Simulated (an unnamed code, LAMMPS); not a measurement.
# Settings and their price: glassy Na2MgSi3O8 (182 atoms)

Density of this cell: 2.58 g/cm³. The cell holds 182 atoms: 13 Mg, 26 Na, 104 O and 39 Si. Cell: a = 13.325 Å, b = 13.325 Å, c = 13.325 Å, α = 90.0°, β = 90.0°, γ = 90.0°. 182 atoms (13 Mg, 26 Na, 104 O, 39 Si) placed at random at 2.58 g/cm³, melted at 4500 K for 20 ps at fixed volume with the Morse and Coulomb pair potential with partial charges (Pedone, Malavasi, Menziani, Cormack and Segre, J. Phys. Chem. B 110, 11780 (2006)). Quenched from 4500 K to 300 K at 20 K/ps and fixed volume, held 5 ps.

Geometry: as in the input.

Reference run: Kohn-Sham DFT, PBE, PAW (set soft_2), plane waves (unnamed code), cutoff 420 eV, Γ point, fermi-dirac smearing of 0.05 eV.

- r.m.s. force component: 1.305 eV/Å
- pressure: 4.941 GPa
- gap (highest filled to lowest empty level): 1.777 eV
- SCF cycles: 10
- time: 3.5 s on 1 × NVIDIA H100 80GB HBM3 with 5 threads of AMD EPYC 7R13 (Zen 3), shared host

**Question.** The same geometry is run again with each of these changes. How far do the results move, and how long does each run take?
- functional HSE06
- functional r2SCAN (500 eV)
- functional LDA
- functional HSE06, support functions
- functional PBE0
- functional PBEsol
- functional B3LYP
- functional PBE0, support functions
- basis.ecutwfc = "600 eV"

Each row is set against the plane-wave reference (Kohn-Sham DFT, PBE, PAW (set soft_2), plane waves; r.m.s. force component 1.31 eV/Å). Energies are set beside the reference only for runs with its functional, potentials and electron count. Times are for 1 × NVIDIA H100 80GB HBM3 with 5 threads of AMD EPYC 7R13 (Zen 3), shared host. The reference's time includes grids, which some other runs skip.

```tsv
run	Δ force, r.m.s. (meV/Å)	share of r.m.s. force (%)	Δ energy (meV/atom)	Δ pressure (GPa)	Δ gap (eV)	cycles	time	host memory (GiB)	planned on the GPU (GiB)
reference	-	-	-	-	-	10	3.5 s	1.4	6.9
functional HSE06	177	13.6	-	-4.30	1.53	19	1.9 min	9.1	9
functional r2SCAN (500 eV)	140	10.7	-	-4.42	0.500	10	4.6 s	1.7	8.3
functional LDA	165	12.7	-	-6.77	-0.108	11	3.1 s	1.4	6.9
functional HSE06, support functions	178	13.6	-	-4.31	1.53	15	31 s	3.6	17
functional PBE0	181	13.9	-	-4.39	2.29	20	1.8 min	9.1	9
functional PBEsol	57.3	4.39	-	-2.62	-0.0154	11	3.3 s	1.4	6.9
functional B3LYP	159	12.2	-	-2.94	1.86	18	1.8 min	9.0	9
functional PBE0, support functions	181	13.9	-	-4.40	2.29	15	3.1 min	4	35
basis.ecutwfc = "600 eV"	0.46	0.0352	-3.33	0.0065	8.0e-4	11	5.9 s	1.8	9.7
```

Among the changes of functional, dispersion, potentials or spin set against this reference that can be judged, functional PBE0 moves the forces most, by 181 meV/Å r.m.s. (14 %). Left aside here: functional HSE06, support functions (178 meV/Å) and functional PBE0, support functions (181 meV/Å). The setting basis.ecutwfc = "600 eV" changes forces by 0.46 meV/Å r.m.s. The gap changes by +1.53 eV with HSE06. 

[Logs are printed without paths, hosts, clocks, repeated set-up lines and the standing remarks that a program may print on its own settings, such as how far it seeks lower states.]

[Hosts, paths, dates, database ids (printed as entryN), source tags and the programs' standing remarks are cut or masked in the printed files.]
